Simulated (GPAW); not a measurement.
Consider LiPF6 (R-3).

```
P F Li
1.0
     2.40126    1.38637    4.15377
    -2.40126    1.38637    4.15377
     0.00000   -2.77274    4.15377
P F Li
1 6 1
Direct
  0.00000 0.00000 0.00000
  0.32608 0.11694 0.78137
  0.78137 0.32608 0.11694
  0.11694 0.78137 0.32608
  0.21863 0.67392 0.88306
  0.88306 0.21863 0.67392
  0.67392 0.88306 0.21863
  0.50000 0.50000 0.50000
```

Absorber: atom 1, with 6 F at 1.62 Å (octahedral, site symmetry -3). Method: GPAW, LDA, full core hole (charged cell), 8-atom cell with 4.8 Å between holes, 7×7×7 k points, dipole transitions, Gaussian full width 0.9 eV up to 4 eV, rising linearly to 3.5 eV at 25 eV.

Where do the maxima of the P K edge fall?

Main maxima up to 24 eV above the zero (height): 4.6 eV (13.94). A K edge sees empty p states on the absorber. The total-energy difference plus the lowest empty eigenvalue puts the zero at 2155.13 eV. One term is added: -15.84 eV, since the hole is spin-paired here and a spin-polarised one costs that much less in the free atom (computed apart). The photon energy is then 2139.29 eV. The functional and the charged cell's background leave an error in such absolute values: in the free atom LDA prices this hole 8.5 eV below PBE (computed apart), and PBE is itself good to a few eV.

The P K spectrum (energy from the lowest empty level; intensity scaled to a mean of 1 over the first 20 eV; polarised curves are means over the symmetry-equivalent atoms):

| E (eV) | isotropic | ε ⊥ c | ε ∥ c |
| --- | --- | --- | --- |
| -2.00 | 0.00 | 0.00 | 0.00 |
| -1.25 | 0.00 | 0.00 | 0.00 |
| -0.50 | 0.00 | 0.00 | 0.00 |
| 0.25 | 0.00 | 0.00 | 0.00 |
| 1.00 | 0.00 | 0.00 | 0.00 |
| 1.75 | 0.00 | 0.00 | 0.00 |
| 2.50 | 0.00 | 0.00 | 0.00 |
| 3.25 | 0.19 | 0.22 | 0.15 |
| 4.00 | 6.50 | 6.75 | 5.99 |
| 4.75 | 13.03 | 12.69 | 13.71 |
| 5.50 | 2.30 | 2.32 | 2.26 |
| 6.25 | 0.21 | 0.25 | 0.13 |
| 7.00 | 0.30 | 0.35 | 0.20 |
| 7.75 | 0.35 | 0.37 | 0.32 |
| 8.50 | 0.33 | 0.30 | 0.39 |
| 9.25 | 0.33 | 0.27 | 0.46 |
| 10.00 | 0.41 | 0.36 | 0.50 |
| 10.75 | 0.34 | 0.34 | 0.33 |
| 11.50 | 0.19 | 0.21 | 0.14 |
| 12.25 | 0.10 | 0.11 | 0.07 |
| 13.00 | 0.09 | 0.09 | 0.07 |
| 13.75 | 0.12 | 0.14 | 0.10 |
| 14.50 | 0.17 | 0.18 | 0.14 |
| 15.25 | 0.19 | 0.21 | 0.16 |
| 16.00 | 0.20 | 0.22 | 0.18 |
| 16.75 | 0.22 | 0.23 | 0.19 |
| 17.50 | 0.24 | 0.26 | 0.20 |
| 18.25 | 0.25 | 0.28 | 0.19 |
| 19.00 | 0.23 | 0.26 | 0.18 |
| 19.75 | 0.21 | 0.22 | 0.19 |
| 20.50 | 0.19 | 0.18 | 0.21 |
| 21.25 | 0.20 | 0.17 | 0.24 |
| 22.00 | 0.22 | 0.19 | 0.28 |
| 22.75 | 0.24 | 0.21 | 0.30 |
| 23.50 | 0.26 | 0.23 | 0.33 |
| 24.25 | 0.29 | 0.26 | 0.36 |
| 25.00 | 0.32 | 0.29 | 0.40 |
| 25.75 | 0.36 | 0.33 | 0.42 |
| 26.50 | 0.39 | 0.38 | 0.43 |
| 27.25 | 0.43 | 0.43 | 0.42 |
| 28.00 | 0.45 | 0.48 | 0.40 |
| 28.75 | 0.45 | 0.49 | 0.37 |
| 29.50 | 0.43 | 0.47 | 0.35 |
| 30.25 | 0.38 | 0.42 | 0.32 |
| 31.00 | 0.34 | 0.37 | 0.30 |
| 31.75 | 0.32 | 0.34 | 0.27 |

The holes are only 4.8 Å apart, so the shape is probably not converged with cell size; no larger cell was run here. The mesh is coarse (0.26 Å⁻¹ between points), so small maxima may be mesh ripples. The structure is a computed Materials Project entry and may be a hypothetical form.

Wall times of the underlying runs (GPAW, LDA, LiPF6, 8 atoms, cutoff 500 eV), all on 4 MPI ranks of AMD EPYC 9R14 (Zen 4), shared host:

| run | k-mesh | spectrum's k-mesh | empty bands | core hole | wall time |
| --- | --- | --- | --- | --- | --- |
| SCF | 6×6×6 | – | – | – | 27 s |
| core-level spectrum | 5×5×5 | 7×7×7 | 53 | FCH | 57 s |

[Banner, clock and machine lines of the logs are left out without a mark of their own.]

[Logs are printed without paths, hosts, clocks, repeated set-up lines and the standing remarks that a program may print on its own settings, such as how far it seeks lower states.]

[Hosts, paths, dates, database ids (printed as entryN), source tags and the programs' standing remarks are cut or masked in the printed files.]

[Lists of maxima count a maximum above −3 eV only where it reaches 4 % of the highest in the window and stands out from its surroundings by 2 % of it (1.5 % where it reaches 55 %); shoulders and weaker maxima are passed over, and of the rest the first, up to two pre-edge ones and the few strongest are named.]
